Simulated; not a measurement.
# YCl (model structure): what the settings do to the optical spectrum

How far do the settings move the optical read-outs of YCl (model structure)? The cell was made here by substitution or stacking, whether or not such a phase is known.

Method: DFT, PBE, plane-wave PAW, default files, scalar-relativistic, independent-particle optical response without local fields.

This is a report of a sequence of runs, with most program output left out.

### 1. The starting structure

The cell holds 4 atoms: 2 Y and 2 Cl. Its edges and angles: a = 3.703 Å, b = 3.703 Å, c = 36.171 Å, α = 90.0°, β = 90.0°, γ = 60.0°. All Sc replaced by Y in a single layer of ScCl. Vacuum lies along c. The height across the vacuum is the one that the program set for its solve, not the one typed.

### 2. Relaxation

Spectra hang on bond lengths, so the cell is first brought to its minimum.

This step: DFT, PBE, plane-wave PAW, default files, scalar-relativistic, relaxation.

input.yaml

```yaml
crystal:
  lattice:
    - [3.70283088, 0.0, 0.0]
    - [1.85141544, 3.20674561, 0.0]
    - [0.0, 0.0, 21.801412]
  atoms:
    - { symbol: "Y", position: [0.66666667, 0.66666667, 0.43856383] }
    - { symbol: "Y", position: [0.33333333, 0.33333333, 0.56143617] }
    - { symbol: Cl, position: [0.0, 0.0, 0.35814385] }
    - { symbol: Cl, position: [0.0, 0.0, 0.64185615] }
  periodic: [true, true, false]
kpoints:
  mp_grid: { grid: [8, 8, 1] }
scf:
  occupations: { method: fermi_dirac, width: 0.05 }
hamiltonian:
  xc: pbe
  pseudopotentials: { kind: paw }
output:
  forces: true
  stress: true
relax:
  f_tol: 0.02
  max_steps: 50
  cell: {}
```

On the command line:

```
dft run input.yaml --threads 4 --pin off --max-ram 8192MiB --backend cpu --events-out ev --progress --plain --runs-dir out
```

Elapsed: 12 s, on 4 threads of Intel Xeon Platinum 8488C (Sapphire Rapids), shared host; peak memory 0.8 GiB.

With the open boundary the program solves in a cell lengthened to 36.2 Å along the normal; volumes below are of that cell.

Step by step:

| step | energy less that of the first step (eV) | largest force component (eV/Å) | volume (Å³) |
| --- | --- | --- | --- |
| 1 | 0.0000 | 0.5790 | 429.49 |
| 2 | 0.0260 | 0.9296 | 436.17 |
| 3 | -0.0618 | 0.1285 | 435.25 |
| 4 | -0.0630 | 0.0712 | 435.74 |
| 5 | -0.0642 | 0.0079 | 437.78 |
| 6 | -0.0644 | 0.0085 | 439.10 |
| 7* | -0.0644 | 0.0085 | 439.10 |

Relaxation steps marked * repeat the geometry before them on a plane-wave basis chosen anew for their cell, so energy and pressure can jump there. Relaxation step 2 was tried and not accepted.

The run keeps the 12 symmetry operations that it works with, so distortions that break them were not tested.

| cell as run | before | after | change |
| --- | --- | --- | --- |
| a (Å) | 3.703 | 3.744 | +1.1 % |
| b (Å) | 3.703 | 3.744 | +1.1 % |

The atoms that moved most (Å, along periodic axes as changes of fractional coordinates times the final cell, across vacuum about the mean position):

| atom | dx | dy | dz | length |
| --- | --- | --- | --- | --- |
| Y1 | 0.000 | 0.000 | -0.083 | 0.083 |
| Y2 | 0.000 | 0.000 | 0.083 | 0.083 |
| Cl3 | 0.000 | 0.000 | -0.079 | 0.079 |
| Cl4 | 0.000 | 0.000 | 0.079 | 0.079 |

Final coordinates:

```cif
data_structure
_symmetry_space_group_name_H-M 'P 1'
_symmetry_Int_Tables_number 1
_cell_length_a 3.7440
_cell_length_b 3.7440
_cell_length_c 36.1707
_cell_angle_alpha 90.000
_cell_angle_beta 90.000
_cell_angle_gamma 60.000
_cell_volume 439.10
loop_
_atom_site_label
_atom_site_type_symbol
_atom_site_fract_x
_atom_site_fract_y
_atom_site_fract_z
_atom_site_occupancy
Y1 Y 0.66667 0.66667 0.26206 1
Y2 Y 0.33333 0.33333 0.34068 1
Cl3 Cl 0.00000 0.00000 0.21367 1
Cl4 Cl 0.00000 0.00000 0.38907 1
```

The relaxation ends with a largest force component of 0.0085 eV/Å.

### 3. Spectrum

With the density converged, the vertical transitions are summed over the zone.

This step: DFT, PBE, plane-wave PAW, default files, scalar-relativistic, independent-particle optical response without local fields.

input.yaml

```yaml
crystal:
  lattice:
    - [3.7440196331, 0.0, 0.0]
    - [1.8720098165, 3.2424161145, 0.0]
    - [0.0, 0.0, 21.34]
  atoms:
    - { symbol: "Y", position: [0.6666666667, 0.6666666667, 0.4333672839] }
    - { symbol: "Y", position: [0.3333333333, 0.3333333333, 0.5666327161] }
    - { symbol: Cl, position: [0.0, 0.0, 0.3513561691] }
    - { symbol: Cl, position: [0.0, 0.0, 0.6486438309] }
kpoints:
  mp_grid: { grid: [11, 11, 1] }
scf:
  occupations: { method: fermi_dirac, width: 0.05 }
hamiltonian:
  xc: pbe
  pseudopotentials: { kind: paw }
output:
  optics:
    e_range: [0, 10]
    de: 0.05
    sigma: 0.05
    drude_damping: 0.03
    nscf_kmesh: { grid: [21, 21, 1] }
    bands: { spectra_wanted_up_to: 10 }
```

Run time: 41 s. Hardware: 4 threads; peak memory 1.7 GiB; 2.6 min of CPU time.

This step gave:

* strongest absorbance peak: 5.441 eV
* peak absorbance: 15.45 %
* bands summed: 58
* spectra valid up to: 14.34 eV
* program's estimate of the k-sum error in Im epsilon: 0.26 %
* electrons in the f-sum: 28.43

The absorbance of the free sheet, E ∥ x or y has structure finer than the step of the table below, so its rows give means over 0.5 eV, whole bins alone (the curve runs from 0.3 to 10 eV). Peaks (eV: height): 2.40: 12.6, 5.45: 15.4, 5.70: 13.7, 6.15: 15.1, 7.00: 10.00, 7.80: 12.2, 8.90: 13.8.

Table of absorbance of the free sheet, E ∥ x or y by photon energy; means over each step:

| photon energy (eV) | absorbance of the free sheet, E ∥ x or y (%) |
| --- | --- |
| 1.0 | 0.398 |
| 1.5 | 1.21 |
| 2.0 | 2.83 |
| 2.5 | 10.4 |
| 3.0 | 8.38 |
| 3.5 | 3.48 |
| 4.0 | 3.17 |
| 4.5 | 5.48 |
| 5.0 | 7.18 |
| 5.5 | 13.0 |
| 6.0 | 12.7 |
| 6.5 | 5.80 |
| 7.0 | 9.01 |
| 7.5 | 8.73 |
| 8.0 | 10.6 |
| 8.5 | 10.7 |
| 9.0 | 12.8 |
| 9.5 | 10.4 |

### 4. Line width, 0.3 eV

The broadening is typed; it stands in for lifetimes and for the finite mesh, and it sets peak heights.

Changes to input.yaml since step 3:

```diff
@@ -21,3 +21,3 @@
     de: 0.05
-    sigma: 0.05
+    sigma: 0.3
     drude_damping: 0.03
```

The job ended after 46 s (4 threads; peak memory 1.6 GiB).

This step gave:

```
strongest absorbance peak                           : 5.710 eV
peak absorbance                                     : 12.80 %
bands summed                                        : 62
spectra valid up to                                 : 14.92 eV
program's estimate of the k-sum error in Im epsilon : 0.04 %
electrons in the f-sum                              : 28.78
```

The absorbance of the free sheet has structure finer than the step of the table below, so its rows give means over 0.5 eV, whole bins alone (the curve runs from 0.3 to 10 eV). Peaks (eV: height): base run 2.40: 12.6, 5.45: 15.4, 5.70: 13.7, 6.15: 15.1, 7.00: 10.00, 7.80: 12.2, 8.90: 13.8; line width, 0.3 eV 2.65: 10.3, 5.70: 12.8, 9.00: 12.5.

The runs together. The absorbance of the free sheet by photon energy; means over each step:

| photon energy (eV) | base run (%) | line width, 0.3 eV (%) |
| --- | --- | --- |
| 1.0 | 0.398 | 0.800 |
| 1.5 | 1.21 | 1.22 |
| 2.0 | 2.83 | 3.75 |
| 2.5 | 10.4 | 9.27 |
| 3.0 | 8.38 | 8.19 |
| 3.5 | 3.48 | 4.00 |
| 4.0 | 3.17 | 3.37 |
| 4.5 | 5.48 | 5.58 |
| 5.0 | 7.18 | 8.07 |
| 5.5 | 13.0 | 12.0 |
| 6.0 | 12.7 | 11.8 |
| 6.5 | 5.80 | 7.48 |
| 7.0 | 9.01 | 8.26 |
| 7.5 | 8.73 | 9.11 |
| 8.0 | 10.6 | 10.6 |
| 8.5 | 10.7 | 11.0 |
| 9.0 | 12.8 | 12.2 |
| 9.5 | 10.4 | 10.5 |

The strongest peak goes from 5.44 to 5.71 eV, at about the same cost.

### 5. Another setting tried

In this try the input is made faulty on purpose, to show what that does.

Changes to input.yaml since step 4:

```diff
@@ -14,2 +14,3 @@
   occupations: { method: fermi_dirac, width: 0.05 }
+  max_iter: 60
 hamiltonian:
@@ -21,3 +22,3 @@
     de: 0.05
-    sigma: 0.3
+    sigma: 0.05
     drude_damping: 0.03
@@ -25 +26,2 @@
     bands: { spectra_wanted_up_to: 10 }
+    scheme: tetrahedron
```

Wall time 0.03 s (4 threads); peak memory 0.031 GiB.

The run ended with an error.

The program's message: “Error: YAML parse error: error: line 27 column 5: unknown variant `tetrahedron`, expected one of fermi_dirac, gaussian, methfessel_paxton”

The change that led to it: output.optics.scheme = "tetrahedron".

The cure is to go back to the base run's input.

### 6. Functional LDA

Another local or semilocal functional on the same cell shows how much of the result is the choice of functional.

This step: DFT, LDA, plane-wave PAW, default files, scalar-relativistic, independent-particle optical response without local fields.

Changes to input.yaml since step 5:

```diff
@@ -14,5 +14,4 @@
   occupations: { method: fermi_dirac, width: 0.05 }
-  max_iter: 60
 hamiltonian:
-  xc: pbe
+  xc: lda
   pseudopotentials: { kind: paw }
@@ -26,2 +25 @@
     bands: { spectra_wanted_up_to: 10 }
-    scheme: tetrahedron
```

Elapsed: 41 s, on 4 threads; peak memory 1.6 GiB; 2.6 min of CPU time.

This step gave:

| Item | Value |
| --- | --- |
| strongest absorbance peak | 6.039 eV |
| peak absorbance | 15.25 % |
| bands summed | 57 |
| spectra valid up to | 14.04 eV |
| program's estimate of the k-sum error in Im epsilon | 0.25 % |
| electrons in the f-sum | 28.32 |

The absorbance of the free sheet has structure finer than the step of the table below, so its rows give means over 0.25 eV, whole bins alone (the curve runs from 0.3 to 10 eV). Peaks (eV: height): base run 2.400: 12.6, 5.450: 15.4, 5.700: 13.7, 6.150: 15.1, 7.000: 10.00, 7.800: 12.2, 8.900: 13.8; functional LDA 2.350: 12.3, 2.700: 12.3, 5.300: 14.3, 5.600: 14.9, 6.050: 15.2, 8.300: 12.2, 8.850: 13.1.

The runs together. The absorbance of the free sheet by photon energy; means over each step:

| photon energy (eV) | base run (%) | functional LDA (%) |
| --- | --- | --- |
| 0.50 | 2.16 | 2.73 |
| 0.75 | 0.779 | 0.824 |
| 1.00 | 0.368 | 0.364 |
| 1.25 | 0.334 | 0.516 |
| 1.50 | 1.24 | 1.51 |
| 1.75 | 2.16 | 2.45 |
| 2.00 | 2.76 | 2.71 |
| 2.25 | 6.44 | 8.12 |
| 2.50 | 11.1 | 10.7 |
| 2.75 | 10.5 | 11.2 |
| 3.00 | 8.46 | 7.90 |
| 3.25 | 4.94 | 4.50 |
| 3.50 | 3.35 | 3.22 |
| 3.75 | 2.85 | 2.85 |
| 4.00 | 3.30 | 3.34 |
| 4.25 | 3.58 | 3.80 |
| 4.50 | 5.40 | 5.91 |
| 4.75 | 8.19 | 9.05 |
| 5.00 | 6.79 | 6.82 |
| 5.25 | 9.31 | 13.0 |
| 5.50 | 13.4 | 13.5 |
| 5.75 | 12.9 | 13.3 |
| 6.00 | 12.9 | 13.1 |
| 6.25 | 8.83 | 6.53 |
| 6.50 | 5.85 | 6.16 |
| 6.75 | 7.12 | 8.54 |
| 7.00 | 9.34 | 9.36 |
| 7.25 | 7.86 | 7.69 |
| 7.50 | 8.29 | 10.4 |
| 7.75 | 11.4 | 11.0 |
| 8.00 | 10.1 | 11.1 |
| 8.25 | 10.8 | 11.8 |
| 8.50 | 10.7 | 10.4 |
| 8.75 | 11.5 | 12.7 |
| 9.00 | 13.2 | 12.6 |
| 9.25 | 11.8 | 11.1 |
| 9.50 | 10.5 | 9.55 |
| 9.75 | 8.93 | 8.07 |

The strongest peak goes from 5.44 to 6.04 eV, at about the same cost.

### 7. Functional r2SCAN

r2SCAN is a meta-GGA; through the kinetic-energy density it tends to open gaps somewhat over a GGA.

This step: DFT, r2SCAN, plane-wave PAW, default files, scalar-relativistic, independent-particle optical response without local fields.

Changes to input.yaml since step 6:

```diff
@@ -15,3 +15,3 @@
 hamiltonian:
-  xc: lda
+  xc: r2scan
   pseudopotentials: { kind: paw }
```

Run time: 96 s. Hardware: 4 threads; peak memory 2.3 GiB; 6.2 min of CPU time.

Numbers from this step:

* strongest absorbance peak: 6.590 eV
* peak absorbance: 17.83 %
* bands summed: 56
* spectra valid up to: 14.13 eV
* program's estimate of the k-sum error in Im epsilon: 0.1 %
* electrons in the f-sum: 29.54

The absorbance of the free sheet has structure finer than the step of the table below, so its rows give means over 0.25 eV, whole bins alone (the curve runs from 0.3 to 10 eV). Peaks (eV: height): base run 2.400: 12.6, 5.450: 15.4, 5.700: 13.7, 6.150: 15.1, 7.000: 10.00, 7.800: 12.2, 8.900: 13.8; functional r2SCAN 2.600: 13.5, 5.950: 15.2, 6.600: 17.7, 7.650: 10.7, 8.450: 12.2, 9.000: 11.9, 9.650: 14.5.

The runs together. Table of absorbance of the free sheet by photon energy; means over each step:

| photon energy (eV) | base run (%) | functional r2SCAN (%) |
| --- | --- | --- |
| 0.50 | 2.16 | 1.48 |
| 0.75 | 0.779 | 0.701 |
| 1.00 | 0.368 | 0.425 |
| 1.25 | 0.334 | 0.241 |
| 1.50 | 1.24 | 0.589 |
| 1.75 | 2.16 | 1.20 |
| 2.00 | 2.76 | 2.01 |
| 2.25 | 6.44 | 2.62 |
| 2.50 | 11.1 | 7.60 |
| 2.75 | 10.5 | 11.0 |
| 3.00 | 8.46 | 8.93 |
| 3.25 | 4.94 | 8.34 |
| 3.50 | 3.35 | 5.07 |
| 3.75 | 2.85 | 3.61 |
| 4.00 | 3.30 | 3.24 |
| 4.25 | 3.58 | 3.06 |
| 4.50 | 5.40 | 3.53 |
| 4.75 | 8.19 | 4.72 |
| 5.00 | 6.79 | 6.21 |
| 5.25 | 9.31 | 8.30 |
| 5.50 | 13.4 | 5.00 |
| 5.75 | 12.9 | 8.98 |
| 6.00 | 12.9 | 12.5 |
| 6.25 | 8.83 | 13.0 |
| 6.50 | 5.85 | 14.4 |
| 6.75 | 7.12 | 8.03 |
| 7.00 | 9.34 | 6.07 |
| 7.25 | 7.86 | 5.40 |
| 7.50 | 8.29 | 8.01 |
| 7.75 | 11.4 | 8.92 |
| 8.00 | 10.1 | 6.94 |
| 8.25 | 10.8 | 9.00 |
| 8.50 | 10.7 | 11.6 |
| 8.75 | 11.5 | 10.0 |
| 9.00 | 13.2 | 11.6 |
| 9.25 | 11.8 | 10.3 |
| 9.50 | 10.5 | 12.1 |
| 9.75 | 8.93 | 13.9 |

The strongest peak goes from 5.44 to 6.59 eV, at 2.3 times the base run's time.

### 8. Open boundary along the normal

A sheet's results per area should not hang on the cell's height; this step tests that.

This step: DFT, PBE, plane-wave PAW, default files, scalar-relativistic, independent-particle optical response without local fields.

Changes to input.yaml since step 7:

```diff
@@ -10,2 +10,3 @@
     - { symbol: Cl, position: [0.0, 0.0, 0.6486438309] }
+  periodic: [true, true, false]
 kpoints:
@@ -15,3 +16,3 @@
 hamiltonian:
-  xc: r2scan
+  xc: pbe
   pseudopotentials: { kind: paw }
```

Elapsed: 1.7 min, on 4 threads; peak memory 2.2 GiB.

Read-outs, printed or worked out from the files:

| Property | Result |
| --- | --- |
| strongest absorbance peak | 5.441 eV |
| peak absorbance | 15.47 % |
| bands summed | 70 |
| spectra valid up to | 15.34 eV |
| program's estimate of the k-sum error in Im epsilon | 0.26 % |
| electrons in the f-sum | 28.71 |

The absorbance of the free sheet has structure finer than the step of the table below, so its rows give means over 0.25 eV, whole bins alone (the curve runs from 0.3 to 10 eV). Peaks (eV: height): base run 2.400: 12.6, 5.450: 15.4, 5.700: 13.7, 6.150: 15.1, 7.000: 10.00, 7.800: 12.2, 8.900: 13.8; open boundary along the normal 2.400: 12.6, 5.450: 15.4, 5.700: 13.7, 6.150: 15.1, 7.000: 10.2, 7.800: 11.9, 8.900: 13.7.

The runs together. Table of absorbance of the free sheet by photon energy; means over each step:

| photon energy (eV) | base run (%) | open boundary along the normal (%) |
| --- | --- | --- |
| 0.50 | 2.16 | 2.16 |
| 0.75 | 0.779 | 0.779 |
| 1.00 | 0.368 | 0.368 |
| 1.25 | 0.334 | 0.334 |
| 1.50 | 1.24 | 1.24 |
| 1.75 | 2.16 | 2.16 |
| 2.00 | 2.76 | 2.76 |
| 2.25 | 6.44 | 6.44 |
| 2.50 | 11.1 | 11.1 |
| 2.75 | 10.5 | 10.5 |
| 3.00 | 8.46 | 8.46 |
| 3.25 | 4.94 | 4.94 |
| 3.50 | 3.35 | 3.35 |
| 3.75 | 2.85 | 2.85 |
| 4.00 | 3.30 | 3.30 |
| 4.25 | 3.58 | 3.58 |
| 4.50 | 5.40 | 5.40 |
| 4.75 | 8.19 | 8.19 |
| 5.00 | 6.79 | 6.79 |
| 5.25 | 9.31 | 9.31 |
| 5.50 | 13.4 | 13.4 |
| 5.75 | 12.9 | 12.9 |
| 6.00 | 12.9 | 12.9 |
| 6.25 | 8.83 | 8.80 |
| 6.50 | 5.85 | 5.85 |
| 6.75 | 7.12 | 7.02 |
| 7.00 | 9.34 | 9.44 |
| 7.25 | 7.86 | 7.91 |
| 7.50 | 8.29 | 8.24 |
| 7.75 | 11.4 | 11.3 |
| 8.00 | 10.1 | 10.3 |
| 8.25 | 10.8 | 10.9 |
| 8.50 | 10.7 | 10.4 |
| 8.75 | 11.5 | 11.3 |
| 9.00 | 13.2 | 13.4 |
| 9.25 | 11.8 | 11.9 |
| 9.50 | 10.5 | 10.6 |
| 9.75 | 8.93 | 8.83 |

The strongest peak stays at 5.44 eV, at 2.5 times the base run's time.

### 9. Cost and result

Missteps, static runs and runs along another axis are left out of this table.

Times are for 4 threads of Intel Xeon Platinum 8488C (Sapphire Rapids), shared host. Results by setting:

| no. | run | strongest absorbance peak (eV) | time | memory (GiB) |
| --- | --- | --- | --- | --- |
| 1 | spectrum | 5.441 | 41 s | 1.7 |
| 2 | line width, 0.3 eV | 5.710 | 46 s | 1.6 |
| 3 | functional LDA | 6.039 | 41 s | 1.6 |
| 4 | functional r2SCAN | 6.590 | 96 s | 2.3 |
| 5 | open boundary along the normal | 5.441 | 1.7 min | 2.2 |

### 10. Outcome

* strongest absorbance peak: 5.44 eV
* peak absorbance: 15.5 %

In the base run the highest peak of the absorbance, the carriers’ rise at the lowest energies apart, is 15.5 % of normally incident light, at 5.44 eV (E ∥ x, up to 10 eV). The carriers' damping of 0.03 eV is typed, not computed; it shapes the response at the lowest energies. In the base run the cell is 21.3 Å high, and the in-plane polarisability is (ε − 1) times that height over 4π; a run in another cell uses its own height. Bands touch or overlap by little at this level, so the carriers are few and their weight hangs on smearing, mesh and functional. The Fermi-Dirac width of 0.05 eV acts as an electron temperature of 580 K in the carriers' term.

[Logs are printed without paths, hosts, clocks, repeated set-up lines and the standing remarks that a program may print on its own settings, such as how far it seeks lower states.]

[Hosts, paths, dates, database ids (printed as entryN), source tags and the programs' standing remarks are cut or masked in the printed files.]
